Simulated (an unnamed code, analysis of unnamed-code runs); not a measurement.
# A defect in a sheet: V_Cl in monolayer HfNCl, part 2 of 3

Question: what does V_Cl cost in monolayer HfNCl, which spin state does it take, and where do its states lie against the vacuum level? Model: a cell of 54 host atoms with 1 Cl taken out, with vacuum above and below.

unnamed code; plane-wave PAW DFT, PBEsol; supercells relaxed in a periodic cell with vacuum, the primitive cell and the final single points with the Coulomb interaction cut along the normal.

So far. Step 4 (Band edges against the vacuum level): The band edges were searched for over the zone, on the density of this mesh. The valence top lies 6.67 eV and the conduction bottom 4.33 eV below the vacuum level: a gap of 2.34 eV.

### 5. Relaxing the neutral defect

Level of this step: plane-wave PAW DFT, PBEsol, fully periodic cell with vacuum; relaxation of a defect in a monolayer at fixed charge, a uniform background where charged (unnamed code).

Atoms start from random displacements, so no symmetry is imposed. The relaxation runs in a plain periodic cell, 20 Å high against 39 Å with the cut-off, with 14 Å between the perfect sheet and its image; that is cheaper, but a defect with a dipole feels the field of its images there. The electron count is odd, and the moment is held at 1 μB.

File q0_M1.relax/input.yaml:

```yaml
crystal:
  lattice:
    - [10.67511896, -8.6e-07, 0.0]
    - [-5.33755873, 9.24492464, 0.0]
    - [0.0, 0.0, 20.0]
  atoms:
    - { symbol: Hf, position: [0.11111111, 0.22222222, 0.56479855] }
    - { symbol: Hf, position: [0.22222222, 0.11111111, 0.43520145] }
    - { symbol: "N", position: [0.11111111, 0.22222222, 0.45732565] }
    - { symbol: "N", position: [0.22222222, 0.11111111, 0.54267435] }
    - { symbol: Cl, position: [0.33333333, 0.0, 0.34571476] }
    - { symbol: Cl, position: [0.33333333, 0.0, 0.65428524] }
    - { symbol: Hf, position: [0.11111111, 0.55555556, 0.56479855] }
    - { symbol: Hf, position: [0.22222222, 0.44444444, 0.43520145] }
    - { symbol: "N", position: [0.11111111, 0.55555556, 0.45732565] }
    - { symbol: "N", position: [0.22222222, 0.44444444, 0.54267435] }
    - { symbol: Cl, position: [0.33333333, 0.33333333, 0.34571476] }
    - { symbol: Cl, position: [0.33333333, 0.33333333, 0.65428524] }
    - { symbol: Hf, position: [0.11111111, 0.88888889, 0.56479855] }
    - { symbol: Hf, position: [0.22222222, 0.77777778, 0.43520145] }
    - { symbol: "N", position: [0.11111111, 0.88888889, 0.45732565] }
    - { symbol: "N", position: [0.22222222, 0.77777778, 0.54267435] }
    - { symbol: Cl, position: [0.33333333, 0.66666667, 0.34571476] }
    - { symbol: Cl, position: [0.33333333, 0.66666667, 0.65428524] }
    - { symbol: Hf, position: [0.44444444, 0.22222222, 0.56479855] }
    - { symbol: Hf, position: [0.55555556, 0.11111111, 0.43520145] }
    - { symbol: "N", position: [0.44444444, 0.22222222, 0.45732565] }
    - { symbol: "N", position: [0.55555556, 0.11111111, 0.54267435] }
    - { symbol: Cl, position: [0.66666667, 0.0, 0.34571476] }
    - { symbol: Cl, position: [0.66666667, 0.0, 0.65428524] }
    - { symbol: Hf, position: [0.44444444, 0.55555556, 0.56479855] }
    - { symbol: Hf, position: [0.55555556, 0.44444444, 0.43520145] }
    - { symbol: "N", position: [0.44444444, 0.55555556, 0.45732565] }
    - { symbol: "N", position: [0.55555556, 0.44444444, 0.54267435] }
    - { symbol: Cl, position: [0.66666667, 0.33333333, 0.34571476] }
    - { symbol: Cl, position: [0.66666667, 0.33333333, 0.65428524] }
    - { symbol: Hf, position: [0.44444444, 0.88888889, 0.56479855] }
    - { symbol: Hf, position: [0.55555556, 0.77777778, 0.43520145] }
    - { symbol: "N", position: [0.44444444, 0.88888889, 0.45732565] }
    - { symbol: "N", position: [0.55555556, 0.77777778, 0.54267435] }
    - { symbol: Cl, position: [0.66666667, 0.66666667, 0.65428524] }
    - { symbol: Hf, position: [0.77777778, 0.22222222, 0.56479855] }
    - { symbol: Hf, position: [0.88888889, 0.11111111, 0.43520145] }
    - { symbol: "N", position: [0.77777778, 0.22222222, 0.45732565] }
    - { symbol: "N", position: [0.88888889, 0.11111111, 0.54267435] }
    - { symbol: Cl, position: [1.0, 0.0, 0.34571476] }
    - { symbol: Cl, position: [1.0, 0.0, 0.65428524] }
    - { symbol: Hf, position: [0.77777778, 0.55555556, 0.56479855] }
    - { symbol: Hf, position: [0.88888889, 0.44444444, 0.43520145] }
    - { symbol: "N", position: [0.77777778, 0.55555556, 0.45732565] }
    - { symbol: "N", position: [0.88888889, 0.44444444, 0.54267435] }
    - { symbol: Cl, position: [1.0, 0.33333333, 0.34571476] }
    - { symbol: Cl, position: [1.0, 0.33333333, 0.65428524] }
    - { symbol: Hf, position: [0.77777778, 0.88888889, 0.56479855] }
    - { symbol: Hf, position: [0.88888889, 0.77777778, 0.43520145] }
    - { symbol: "N", position: [0.77777778, 0.88888889, 0.45732565] }
    - { symbol: "N", position: [0.88888889, 0.77777778, 0.54267435] }
    - { symbol: Cl, position: [1.0, 0.66666667, 0.34571476] }
    - { symbol: Cl, position: [1.0, 0.66666667, 0.65428524] }
basis:
  ecutwfc: 420
  xc_grid: 2
hamiltonian:
  xc: pbesol
kpoints:
  mp_grid: { grid: [1, 1, 1] }
magnetization:
  spin_polarized: true
  initial_magnetization: 1
  spin_locking: { lock_magnetization: hard }
scf:
  occupations: { method: fixed }
  max_iter: 100
output:
  forces: true
relax:
  f_tol: 0.03
  max_steps: 80
  random_displacement: { amplitude: 0.05, seed: 7251 }
```

Run with:

```bash
$ dft run input.yaml --threads 4 --pin off --max-ram 10362MiB --backend cpu --events-out ev --progress --plain --runs-dir out
```

Numbers of over 12 decimals in the logs are rounded to 6 here.

What it wrote:

```text
[...]
Crystal: 53 atoms, lattice volume = 1973.813 Å³
Basis set: ecut = 420 eV, 38569 PW (Γ), exchange–correlation on 144×144×270 points (8 copies of the dense FFT grid, shifted against one another)
Bands: 407, of which v1, the nominal top of the filled ones, is band 339 counted from 1 (338 counted from 0)
Symmetry: 1 space group operations
k-points: 1
[...]
Starting moments: Σ|m| = 1 μB on 53 of 53 sites
[...]
SCF iter   1: F=—  HF=-305772.091548 eV  |F-HF|=—  |Δ(HF+E_count)|=         —  Δρ=4.60e-2 (↑4.57e-2 ↓4.60e-2)  dr2=2.44e2  dr2_m=1.39e-2  M=1.000 μB ∫|m|=1.015 μB  β_m=0.30  ethr=3.10e-3  ⟨swp⟩=5.0  Hψ=2586  notcnv=0  defer=122
[...]
spin=Collinear: Resta preconditioning applied to the charge; magnetization (m = ρ↑ − ρ↓) channel mixes plain (no charge-response kernel on spin).
SCF iter   2: F=—  HF=-305715.791994 eV  |F-HF|=—  |Δ(HF+E_count)|=    5.63e1  Δρ=1.52e-2 (↑1.49e-2 ↓1.52e-2)  dr2=2.53e1  dr2_m=1.91e-2  M=1.000 μB ∫|m|=1.018 μB  β_m=0.36  ethr=3.10e-3  ⟨swp⟩=3.5  Hψ=1643  notcnv=0  defer=133
[...]
SCF iter  10: F=-305709.688132 eV  HF=-305709.688137 eV  |F-HF|=4.55e-6  |Δ(HF+E_count)|=   5.46e-6  Δρ=7.88e-6 (↑7.22e-6 ↓7.88e-6)  dr2=5.90e-6  dr2_m=8.15e-8  M=1.000 μB ∫|m|=1.097 μB  ethr=2.20e-9  ⟨swp⟩=4.0  Hψ=2512  notcnv=0
SCF 1 converged in 10 iterations: F = -305709.688132 eV  dr2 = 5.90e-6
[...]
relax step   1: F+E_penalty+E_count = -305709.68813214 eV  Δ(F+E_penalty+E_count) = +0.000e0 eV  max|allowed force component| = 1.592e0 eV/Å  Δτ_max = 0.0000 Å  (10 SCF iters, dr2 threshold 2.25e-5 eV, accepted)
[...]
relax step   2: F+E_penalty+E_count = -305710.28833817 eV  Δ(F+E_penalty+E_count) = -6.002e-1 eV  max|allowed force component| = 7.220e-1 eV/Å  Δτ_max = 0.1781 Å  (8 SCF iters, dr2 threshold 1.00e-4 eV, accepted)
relax step   3: F+E_penalty+E_count = -305710.78425480 eV  Δ(F+E_penalty+E_count) = -4.959e-1 eV  max|allowed force component| = 9.372e-1 eV/Å  Δτ_max = 0.2000 Å  (8 SCF iters, dr2 threshold 3.26e-5 eV, accepted)
relax step   4: F+E_penalty+E_count = -305710.89355270 eV  Δ(F+E_penalty+E_count) = -1.093e-1 eV  max|allowed force component| = 2.784e-1 eV/Å  Δτ_max = 0.1280 Å  (8 SCF iters, dr2 threshold 1.00e-4 eV, accepted)
relax step   5: F+E_penalty+E_count = -305710.81515776 eV  Δ(F+E_penalty+E_count) = +7.839e-2 eV  max|allowed force component| = 6.603e-1 eV/Å  Δτ_max = 0.0666 Å  (9 SCF iters, dr2 threshold 6.84e-6 eV, rejected (line search))
relax step   6: F+E_penalty+E_count = -305710.92867694 eV  Δ(F+E_penalty+E_count) = -3.512e-2 eV  max|allowed force component| = 8.427e-2 eV/Å  Δτ_max = 0.0181 Å  (11 SCF iters, accepted)
relax step   7: F+E_penalty+E_count = -305710.93183969 eV  Δ(F+E_penalty+E_count) = -3.163e-3 eV  max|allowed force component| = 4.434e-2 eV/Å  Δτ_max = 0.0129 Å  (10 SCF iters, accepted)
relax step   8: F+E_penalty+E_count = -305710.93301816 eV  Δ(F+E_penalty+E_count) = -1.178e-3 eV  max|allowed force component| = 2.096e-2 eV/Å  Δτ_max = 0.0057 Å  (8 SCF iters, accepted)
relax step   9: F+E_penalty+E_count = -305710.93318219 eV  Δ(F+E_penalty+E_count) = -1.640e-4 eV  max|allowed force component| = 7.658e-3 eV/Å  Δτ_max = 0.0017 Å  (6 SCF iters, accepted)
relax step  10: F+E_penalty+E_count = -305710.93322379 eV  Δ(F+E_penalty+E_count) = -4.159e-5 eV  max|allowed force component| = 3.546e-3 eV/Å  Δτ_max = 0.0011 Å  (6 SCF iters, accepted)
relax step  11: F+E_penalty+E_count = -305710.93323408 eV  Δ(F+E_penalty+E_count) = -1.029e-5 eV  max|allowed force component| = 4.236e-3 eV/Å  Δτ_max = 0.0002 Å  (6 SCF iters, accepted)
relax step  12: F+E_penalty+E_count = -305710.93328820 eV  Δ(F+E_penalty+E_count) = -5.412e-5 eV  max|allowed force component| = 1.017e-2 eV/Å  Δτ_max = 0.0014 Å  (7 SCF iters, accepted)
relax step  13: F+E_penalty+E_count = -305710.85878085 eV  Δ(F+E_penalty+E_count) = +7.451e-2 eV  max|allowed force component| = 5.333e-1 eV/Å  Δτ_max = 0.0459 Å  (11 SCF iters, rejected (line search))
relax step  14: F+E_penalty+E_count = -305710.93331592 eV  Δ(F+E_penalty+E_count) = -2.772e-5 eV  max|allowed force component| = 1.178e-2 eV/Å  Δτ_max = 0.0005 Å  (11 SCF iters, accepted)
relax step  15: F+E_penalty+E_count = -305710.93335194 eV  Δ(F+E_penalty+E_count) = -3.602e-5 eV  max|allowed force component| = 1.387e-2 eV/Å  Δτ_max = 0.0005 Å  (6 SCF iters, accepted)
relax step  16: F+E_penalty+E_count = -305710.93340460 eV  Δ(F+E_penalty+E_count) = -5.266e-5 eV  max|allowed force component| = 1.670e-2 eV/Å  Δτ_max = 0.0006 Å  (6 SCF iters, accepted)
relax step  17: F+E_penalty+E_count = -305710.93348783 eV  Δ(F+E_penalty+E_count) = -8.323e-5 eV  max|allowed force component| = 2.075e-2 eV/Å  Δτ_max = 0.0008 Å  (7 SCF iters, accepted)
relax step  18: F+E_penalty+E_count = -305710.93421481 eV  Δ(F+E_penalty+E_count) = -7.270e-4 eV  max|allowed force component| = 4.078e-2 eV/Å  Δτ_max = 0.0036 Å  (8 SCF iters, accepted)
relax step  19: F+E_penalty+E_count = -305710.93713246 eV  Δ(F+E_penalty+E_count) = -2.918e-3 eV  max|allowed force component| = 9.089e-2 eV/Å  Δτ_max = 0.0067 Å  (7 SCF iters, dr2 threshold 1.66e-6 eV, accepted)
relax step  20: F+E_penalty+E_count = -305710.94600827 eV  Δ(F+E_penalty+E_count) = -8.876e-3 eV  max|allowed force component| = 1.704e-1 eV/Å  Δτ_max = 0.0078 Å  (7 SCF iters, dr2 threshold 8.26e-6 eV, accepted)
relax step  21: F+E_penalty+E_count = -305710.96175746 eV  Δ(F+E_penalty+E_count) = -1.575e-2 eV  max|allowed force component| = 2.727e-1 eV/Å  Δτ_max = 0.0119 Å  (7 SCF iters, dr2 threshold 2.90e-5 eV, accepted)
relax step  22: F+E_penalty+E_count = -305710.87626860 eV  Δ(F+E_penalty+E_count) = +8.549e-2 eV  max|allowed force component| = 4.294e-1 eV/Å  Δτ_max = 0.0369 Å  (7 SCF iters, dr2 threshold 7.43e-5 eV, rejected (line search))
relax step  23: F+E_penalty+E_count = -305710.98386768 eV  Δ(F+E_penalty+E_count) = -2.211e-2 eV  max|allowed force component| = 2.297e-1 eV/Å  Δτ_max = 0.0110 Å  (10 SCF iters, accepted)
relax step  24: F+E_penalty+E_count = -305710.98359819 eV  Δ(F+E_penalty+E_count) = +2.695e-4 eV  max|allowed force component| = 2.698e-1 eV/Å  Δτ_max = 0.0481 Å  (7 SCF iters, dr2 threshold 3.75e-5 eV, rejected (line search))
relax step  25: F+E_penalty+E_count = -305711.00431091 eV  Δ(F+E_penalty+E_count) = -2.044e-2 eV  max|allowed force component| = 7.145e-2 eV/Å  Δτ_max = 0.0241 Å  (9 SCF iters, accepted)
relax step  26: F+E_penalty+E_count = -305711.00296756 eV  Δ(F+E_penalty+E_count) = +1.343e-3 eV  max|allowed force component| = 1.465e-1 eV/Å  Δτ_max = 0.0268 Å  (9 SCF iters, rejected (line search))
[...]
relax step  27: F+E_penalty+E_count = -305711.00942476 eV  Δ(F+E_penalty+E_count) = -5.114e-3 eV  max|allowed force component| = 1.785e-2 eV/Å  Δτ_max = 0.0131 Å  (9 SCF iters, accepted)
SCF converged after 9 iterations
Stability checked in part: among states of this total moment the steps that led to this state did not find it unstable. No probe was made; neither looks for a lower state of another moment (fixed_total_moment; see scf.lower_state_search)
Magnetization: 1.0000 μB (339.0000 up, 338.0000 down)
Absolute magnetization: 1.0842 μB (∫|ρ↑−ρ↓|, with the PAW one-centre terms)
[...]
Per-site moments (μB) at R_I (Å): [(0.012101, 0.861448), (0.015210, 0.856510), (0.00234539, 0.864978), [... 50 left out ...]
Free energy (F): -305711.009425 eV
[...]
Internal energy: -305711.009425 eV  (E = F + TS)
E sigma→0 (E₀):  -305711.009425 eV
Fermi energy:    3.252137 (↑ 3.252137, ↓ 1.218345) eV
[...]
--- Forces (eV/Å), atoms counted from 1 ---
  atom   1  Hf     0.01143855    -0.01051126     0.00224087
  atom   2  Hf     0.00737758    -0.01080248     0.01784594
  [... 20 atoms left out ...]
  atom  23  Cl    -0.00534185    -0.00468143     0.00287979
  [... 2 atoms left out ...]
  atom  26  Hf     0.00965444    -0.00245887     0.00092019
  atom  27  N     -0.00373120    -0.00196295    -0.00364515
  [... 1 atom left out ...]
  atom  29  Cl    -0.00488183    -0.00310220     0.00146513
  [... 2 atoms left out ...]
  atom  32  Hf    -0.01111543    -0.00779853     0.00568302
  [... 7 atoms left out ...]
  atom  40  Cl     0.00423059    -0.01091134     0.00068038
  [... 3 atoms left out ...]
  atom  44  N      0.00421820    -0.00306902    -0.00697250
  [... 4 atoms left out ...]
  atom  49  Hf    -0.00097201     0.01119458    -0.00211364
  atom  50  N      0.00242201     0.00477150    -0.00315562
  [... 1 atom left out ...]
  atom  52  Cl    -0.00083267     0.01109013     0.00432514
  [... 1 atom left out ...]
  max |Σ_I F_I| component: 2.53e-5 eV/Å
--- Relaxed structure (27 steps of the walk, 22 accepted, 0 SCFs on fresh bases) ---
  F+E_penalty+E_count = -305711.00942476 eV   max|allowed force component| = 1.785e-2 eV/Å
  atoms:
    - { symbol: Hf, position: [0.112489, 0.223215, 0.562977] }
    - { symbol: Hf, position: [0.223561, 0.112828, 0.436341] }
    [... 20 atoms left out ...]
    - { symbol: Cl, position: [0.664588, -0.004149, 0.345321] }
    [... 2 atoms left out ...]
    - { symbol: Hf, position: [0.550556, 0.435843, 0.439265] }
    - { symbol: N, position: [0.454501, 0.561866, 0.453425] }
    [... 1 atom left out ...]
    - { symbol: Cl, position: [0.664479, 0.334840, 0.345887] }
    [... 2 atoms left out ...]
    - { symbol: Hf, position: [0.552748, 0.783283, 0.439223] }
    [... 7 atoms left out ...]
    - { symbol: Cl, position: [0.999244, -0.003613, 0.345906] }
    [... 3 atoms left out ...]
    - { symbol: N, position: [0.771952, 0.559018, 0.453478] }
    [... 4 atoms left out ...]
    - { symbol: Hf, position: [0.897971, 0.781080, 0.439281] }
    - { symbol: N, position: [0.774823, 0.879333, 0.453424] }
    [... 1 atom left out ...]
    - { symbol: Cl, position: [0.998586, 0.669143, 0.345322] }
    [... 1 atom left out ...]
```

Wall time 28 min (4 threads of Arm Neoverse N1, shared host); peak memory 4.1 GiB; 1.9 h of CPU time.

In the next tables energies count from the displaced start, and moves from the positions in the input.

The steps of the relaxation (22 of 27):

```
step  energy less that of the first step (eV)  largest force component (eV/Å)
   1                                   0.0000                          1.5916
   2                                  -0.6002                          0.7220
   3                                  -1.0961                          0.9372
   5                                  -1.1270                          0.6603
   6                                  -1.2405                          0.0843
   7                                  -1.2437                          0.0443
   8                                  -1.2449                          0.0210
  10                                  -1.2451                          0.0035
  11                                  -1.2451                          0.0042
  12                                  -1.2452                          0.0102
  13                                  -1.1706                          0.5333
  15                                  -1.2452                          0.0139
  16                                  -1.2453                          0.0167
  17                                  -1.2454                          0.0208
  18                                  -1.2461                          0.0408
  20                                  -1.2579                          0.1704
  21                                  -1.2736                          0.2727
  22                                  -1.1881                          0.4294
  23                                  -1.2957                          0.2297
  25                                  -1.3162                          0.0714
  26                                  -1.3148                          0.1465
  27                                  -1.3213                          0.0178
```

Relaxation steps 5, 13, 22, 24, 26 were tried and not accepted.

The atoms that moved most (Å, from the sites as typed, ahead of the random displacement, the mean shift of all atoms taken out):

```
atom      dx      dy      dz  length
 N50   0.015  -0.089  -0.077   0.119
 N27   0.069   0.058  -0.077   0.119
 N44  -0.085   0.031  -0.076   0.118
Hf49   0.075   0.030   0.082   0.115
Hf26  -0.012  -0.080   0.082   0.115
Hf32  -0.064   0.050   0.081   0.115
 N21   0.016  -0.058   0.030   0.068
 N33  -0.058   0.015   0.031   0.068
```

Neighbours of the ideal centre at the end:

```
atom  distance (Å)
Hf32         2.835
Hf26         2.838
Hf49         2.842
 N27         2.913
 N50         2.917
 N44         2.919
Cl23         3.525
Cl11         3.526
Cl17         3.527
Cl52         3.530
Cl29         3.531
Cl40         3.535
```

With the common shift of the atoms taken out, the largest displacement is 0.12 Å, and the sheet with its defect is 0.03 Å thicker than the perfect one.

(Continued in part 3 of 3.)

[Logs are printed without paths, hosts, clocks, repeated set-up lines and the standing remarks that a program may print on its own settings, such as how far it seeks lower states.]

[Hosts, paths, dates, database ids (printed as entryN), source tags and the programs' standing remarks are cut or masked in the printed files.]

[Maps of the electrostatic potential energy from the unnamed code leave out the sawtooth potential of an applied field or a dipole correction, so their vacuum need not be flat.]
